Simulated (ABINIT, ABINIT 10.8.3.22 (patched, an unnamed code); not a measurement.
# BN (Qingsongite): G0W0 on several meshes in ABINIT

Wanted: mesh dependence and cost of G0W0 for BN (Qingsongite).

Calculated with ABINIT 10.8.3.22 (patched build); LDA and many-body steps on it, plane waves.

Most raw output is cut from this account.

## (1) Set-up

It takes space group F-43m (No. 216, cubic). The conventional cell has a = 3.615 Å, b = 3.615 Å, c = 3.615 Å, α = 90.00°, β = 90.00°, γ = 90.00°. Nearest to B lie 4 N at 1.57 Å. Nearest to N lie 4 B at 1.57 Å. Farther neighbours and most contacts between anions are not listed.

The cell and positions come from the Crystallography Open Database and are kept as given unless a step says otherwise.

## (2) Empty states on the mesh, 6×6×6 mesh, 85 bands

This step: ABINIT 10.8.3.22 (patched build); DFT, LDA, plane waves, norm-conserving pseudopotentials.

The sums over transitions need many empty states on a uniform mesh; this step solves for them.

Input file run.abi:

```
acell 3*1.0 Angstrom
rprim 
  -0.000000000000 1.807500000000 1.807500000000
  1.807500000000 0.000000000000 1.807500000000
  1.807500000000 1.807500000000 -0.000000000000
ntypat 2
znucl 5 7
natom 2
typat 1 2
xred 
  0.000000000000 0.000000000000 0.000000000000
  0.250000000000 0.250000000000 0.250000000000
pp_dirpath "pseudos"
pseudos "B.upf, N.upf"
ecut 36
ngkpt 6 6 6
nshiftk 1
shiftk 0 0 0
kptopt 1
chksymbreak 0
iscf -2
irdden 1
istwfk *1
nband 85
nbdbuf 6
tolwfr 1e-09
nstep 60
prtvol 0
indata_prefix "in"
outdata_prefix "out"
tmpdata_prefix "tmp"
```

On the command line:

```sh
abinit run.abi > log
```

It took 24 s on 1 MPI rank of Arm Neoverse V1, shared host; peak memory 0.07 GiB.

This step gave:

| Item | Value |
| --- | --- |
| gap | 4.420 eV |
| k of the valence top | 0, 0, 0 |
| k of the conduction bottom | 0.5, 0.5, 0 |
| least direct gap | 8.748 eV |
| k points computed | 16 |
| lowest point of the top converged band, above the valence top | 178.8490 eV |

On this mesh the gap is 4.420 eV.

The density comes from a self-consistent run that is not shown.

## (3) Screening, 6×6×6 mesh, 34 bands, screening to 141.5 eV

The RPA dielectric matrix is built and inverted for each q.

This step: RPA screening on LDA, plane waves, norm-conserving pseudopotentials.

run.abi: that of step 2 with these lines changed.

```diff
@@ -20,10 +20,11 @@
 chksymbreak 0
-iscf -2
-irdden 1
 istwfk *1
-nband 85
-nbdbuf 6
-tolwfr 1e-09
-nstep 60
-prtvol 0
+occopt 1
+irdwfk 1
+optdriver 3
+nband 34
+ecuteps 5.2
+inclvkb 2
+awtr 1
+symchi 1
 indata_prefix "in"
```

On the command line:

```sh
abinit run.abi > log
```

Elapsed: 14 s, on 1 MPI rank; peak memory 0.11 GiB.

Numbers from this step:

```yaml
eps_infinity_with_local_fields_on_this_mesh_along_the_program_s_q_direction: 4.443
the_same_without_local_fields: 4.788
plasma_frequency: 30.56 eV
plane_waves_in_the_screening_matrix: 59
```

Local fields lower ε∞ by 7 %. On a Γ-centred mesh this coarse the value itself is usually too large, while a short band sum pulls it down.

## (4) 6×6×6

The self-energy is evaluated for the states that the input lists, and the levels follow from it, in one-shot runs by the linearised quasiparticle equation.

This step: G0W0 on LDA, plane waves, norm-conserving pseudopotentials.

run.abi: that of step 3 with these lines changed.

```diff
@@ -23,8 +23,17 @@
 irdwfk 1
-optdriver 3
+optdriver 4
 nband 34
+gwcalctyp 0
+ecutsigx 36
+symsigma 1
+nkptgw 2
+kptgw 
+  0.0000000000 0.0000000000 0.0000000000
+  0.5000000000 0.5000000000 0.0000000000
+bdgw 
+  2 7
+  3 6
 ecuteps 5.2
-inclvkb 2
-awtr 1
-symchi 1
+irdscr 1
+ppmodel 1
 indata_prefix "in"
```

On the command line:

```sh
abinit run.abi > log
```

Elapsed: 3.3 s, on 1 MPI rank; peak memory 0.11 GiB.

This step gave:

| Quantity | Value |
| --- | --- |
| G0W0 gap on the points computed | 6.096 eV |
| starting gap on the mesh | 4.420 eV |
| k of the valence top | 0, 0, 0 |
| k of the conduction bottom | 0.5, 0.5, 0 |
| Z at the valence top | 0.829 |
| Z at the conduction bottom | 0.854 |
| least direct G0W0 gap on the computed points | 10.88 eV |

The gap on the mesh goes from 4.42 eV to 6.10 eV, a correction of +1.68 eV.

## (5) Empty states on the mesh, 4×4×4 mesh, 38 bands

This step: DFT, LDA, plane waves, norm-conserving pseudopotentials.

run.abi: that of step 4 with these lines changed.

```diff
@@ -15,3 +15,3 @@
 ecut 36
-ngkpt 6 6 6
+ngkpt 4 4 4
 nshiftk 1
@@ -20,20 +20,10 @@
 chksymbreak 0
+iscf -2
+irdden 1
 istwfk *1
-occopt 1
-irdwfk 1
-optdriver 4
-nband 34
-gwcalctyp 0
-ecutsigx 36
-symsigma 1
-nkptgw 2
-kptgw 
-  0.0000000000 0.0000000000 0.0000000000
-  0.5000000000 0.5000000000 0.0000000000
-bdgw 
-  2 7
-  3 6
-ecuteps 5.2
-irdscr 1
-ppmodel 1
+nband 38
+nbdbuf 4
+tolwfr 1e-09
+nstep 60
+prtvol 0
 indata_prefix "in"
```

On the command line:

```sh
abinit run.abi > log
```

It took 5.8 s on 1 MPI rank; peak memory 0.06 GiB.

Numbers from this step:

| Property | Result |
| --- | --- |
| gap | 4.420 eV |
| k of the valence top | 0, 0, 0 |
| k of the conduction bottom | 0.5, 0.5, 0 |
| least direct gap | 8.748 eV |
| k points computed | 8 |
| lowest point of the top converged band, above the valence top | 88.6161 eV |

On this mesh the gap is 4.420 eV.

## (6) Screening, 4×4×4 mesh, 34 bands, screening to 141.5 eV

This step: RPA screening on LDA, plane waves, norm-conserving pseudopotentials.

run.abi: that of step 5 with these lines changed.

```diff
@@ -20,10 +20,11 @@
 chksymbreak 0
-iscf -2
-irdden 1
 istwfk *1
-nband 38
-nbdbuf 4
-tolwfr 1e-09
-nstep 60
-prtvol 0
+occopt 1
+irdwfk 1
+optdriver 3
+nband 34
+ecuteps 5.2
+inclvkb 2
+awtr 1
+symchi 1
 indata_prefix "in"
```

On the command line:

```sh
abinit run.abi > log
```

Wall time 3.2 s (1 MPI rank); peak memory 0.08 GiB.

Numbers from this step:

| Quantity | Value |
| --- | --- |
| ε∞ with local fields, on this mesh, along the program's q direction | 4.935 |
| the same without local fields | 5.312 |
| plasma frequency | 30.56 eV |
| plane waves in the screening matrix | 59 |

## (7) 4×4×4

This step: G0W0 on LDA, plane waves, norm-conserving pseudopotentials.

run.abi: that of step 6 with these lines changed.

```diff
@@ -23,8 +23,17 @@
 irdwfk 1
-optdriver 3
+optdriver 4
 nband 34
+gwcalctyp 0
+ecutsigx 36
+symsigma 1
+nkptgw 2
+kptgw 
+  0.0000000000 0.0000000000 0.0000000000
+  0.5000000000 0.5000000000 0.0000000000
+bdgw 
+  2 7
+  3 6
 ecuteps 5.2
-inclvkb 2
-awtr 1
-symchi 1
+irdscr 1
+ppmodel 1
 indata_prefix "in"
```

On the command line:

```sh
abinit run.abi > log
```

Run time: 2.3 s. Hardware: 1 MPI rank; peak memory 0.08 GiB.

Numbers from this step:

| Quantity | Value |
| --- | --- |
| G0W0 gap on the points computed | 6.049 eV |
| starting gap on the mesh | 4.420 eV |
| k of the valence top | 0, 0, 0 |
| k of the conduction bottom | 0.5, 0.5, 0 |
| Z at the valence top | 0.828 |
| Z at the conduction bottom | 0.853 |
| least direct G0W0 gap on the computed points | 10.84 eV |

Against G0W0 in ABINIT (6×6×6 mesh, 34 bands, screening to 141.5 eV, Godby-Needs plasmon pole), the gap moves by −0.047 eV.

## (8) Empty states on the mesh, 8×8×8 mesh, 38 bands

This step: DFT, LDA, plane waves, norm-conserving pseudopotentials.

run.abi: that of step 7 with these lines changed.

```diff
@@ -15,3 +15,3 @@
 ecut 36
-ngkpt 4 4 4
+ngkpt 8 8 8
 nshiftk 1
@@ -20,20 +20,10 @@
 chksymbreak 0
+iscf -2
+irdden 1
 istwfk *1
-occopt 1
-irdwfk 1
-optdriver 4
-nband 34
-gwcalctyp 0
-ecutsigx 36
-symsigma 1
-nkptgw 2
-kptgw 
-  0.0000000000 0.0000000000 0.0000000000
-  0.5000000000 0.5000000000 0.0000000000
-bdgw 
-  2 7
-  3 6
-ecuteps 5.2
-irdscr 1
-ppmodel 1
+nband 38
+nbdbuf 4
+tolwfr 1e-09
+nstep 60
+prtvol 0
 indata_prefix "in"
```

On the command line:

```sh
abinit run.abi > log
```

Wall time 16 s (1 MPI rank); peak memory 0.07 GiB.

Numbers from this step:

| Quantity | Value |
| --- | --- |
| gap | 4.420 eV |
| k of the valence top | 0, 0, 0 |
| k of the conduction bottom | 0.5, 0.5, 0 |
| least direct gap | 8.748 eV |
| k points computed | 29 |
| lowest point of the top converged band, above the valence top | 88.6161 eV |

On this mesh the gap is 4.420 eV.

## (9) Screening, 8×8×8 mesh, 34 bands, screening to 141.5 eV

This step: RPA screening on LDA, plane waves, norm-conserving pseudopotentials.

run.abi: that of step 8 with these lines changed.

```diff
@@ -20,10 +20,11 @@
 chksymbreak 0
-iscf -2
-irdden 1
 istwfk *1
-nband 38
-nbdbuf 4
-tolwfr 1e-09
-nstep 60
-prtvol 0
+occopt 1
+irdwfk 1
+optdriver 3
+nband 34
+ecuteps 5.2
+inclvkb 2
+awtr 1
+symchi 1
 indata_prefix "in"
```

On the command line:

```sh
abinit run.abi > log
```

It took 59 s on 1 MPI rank; peak memory 0.16 GiB.

Numbers from this step:

```yaml
eps_infinity_with_local_fields_on_this_mesh_along_the_program_s_q_direction: 4.363
the_same_without_local_fields: 4.705
plasma_frequency: 30.56 eV
plane_waves_in_the_screening_matrix: 59
```

## (10) 8×8×8

This step: G0W0 on LDA, plane waves, norm-conserving pseudopotentials.

run.abi: that of step 9 with these lines changed.

```diff
@@ -23,8 +23,17 @@
 irdwfk 1
-optdriver 3
+optdriver 4
 nband 34
+gwcalctyp 0
+ecutsigx 36
+symsigma 1
+nkptgw 2
+kptgw 
+  0.0000000000 0.0000000000 0.0000000000
+  0.5000000000 0.5000000000 0.0000000000
+bdgw 
+  2 7
+  3 6
 ecuteps 5.2
-inclvkb 2
-awtr 1
-symchi 1
+irdscr 1
+ppmodel 1
 indata_prefix "in"
```

On the command line:

```sh
abinit run.abi > log
```

It took 5 s on 1 MPI rank; peak memory 0.17 GiB.

Numbers from this step:

```yaml
g0w0_gap_on_the_points_computed: 6.096 eV
starting_gap_on_the_mesh: 4.420 eV
k_of_the_valence_top: 0, 0, 0
k_of_the_conduction_bottom: 0.5, 0.5, 0
least_direct_g0w0_gap_on_the_computed_points: 10.88 eV
```

Against G0W0 in ABINIT (6×6×6 mesh, 34 bands, screening to 141.5 eV, Godby-Needs plasmon pole), the gap moves by +0.000 eV.

## (11) The runs together

Times are wall times on 1 MPI rank of Arm Neoverse V1, shared host, good to a factor of about two. A run's time includes the screening step that it read.

```csv
run,mesh,bands,screening cutoff (eV),DFT gap (eV),gap on the mesh (eV),direct (eV),ε∞ used,time
6×6×6,6×6×6,34,141.5,4.420,6.096,10.880,4.44,17 s
4×4×4,4×4×4,34,141.5,4.420,6.049,10.836,4.94,5.5 s
8×8×8,8×8×8,34,141.5,4.420,6.096,10.878,4.36,64 s
```

## (12) Results

| Property | Result |
| --- | --- |
| 6×6×6 | 6.096 eV |
| 4×4×4 | 6.049 eV |
| 8×8×8 | 6.096 eV |
| known limits | not at the basis limit; coarse k mesh |

4×4×4: −0.047 eV against 6×6×6. 8×8×8: no change against 6×6×6. Bands and cutoff are finite, so the gap is not at the basis limit. The miss can reach some tenths of an eV and take either sign; the mesh is an error of its own. In the G0W0 runs levels were corrected at 2 k points alone, so a gap called «on the mesh» is the least over those, and an edge elsewhere would be missed. The 6×6×6 mesh is coarse for this cell, which bears on the long-range parts of exchange and screening.

[Paths, hosts, dates, memory and timing lines, banners, echoed tables and standing remarks are left out of the program output.]

[Logs are printed without paths, hosts, clocks, repeated set-up lines and the standing remarks that a program may print on its own settings, such as how far it seeks lower states.]

[Runs of the session that timed out or met a known fault of the program may be left out.]

[Hosts, paths, dates, database ids (printed as entryN), source tags and the programs' standing remarks are cut or masked in the printed files.]

[G0W0 gaps are taken among the corrected bands and points alone; a level outside them can change the order at an edge.]

[Where the unnamed code stands beside ABINIT at settings called matched, ABINIT's density can come from a denser mesh and the files from another edition; pairs whose starting gaps differed by over 0.03 eV were left out, so agreement reads better than it is.]
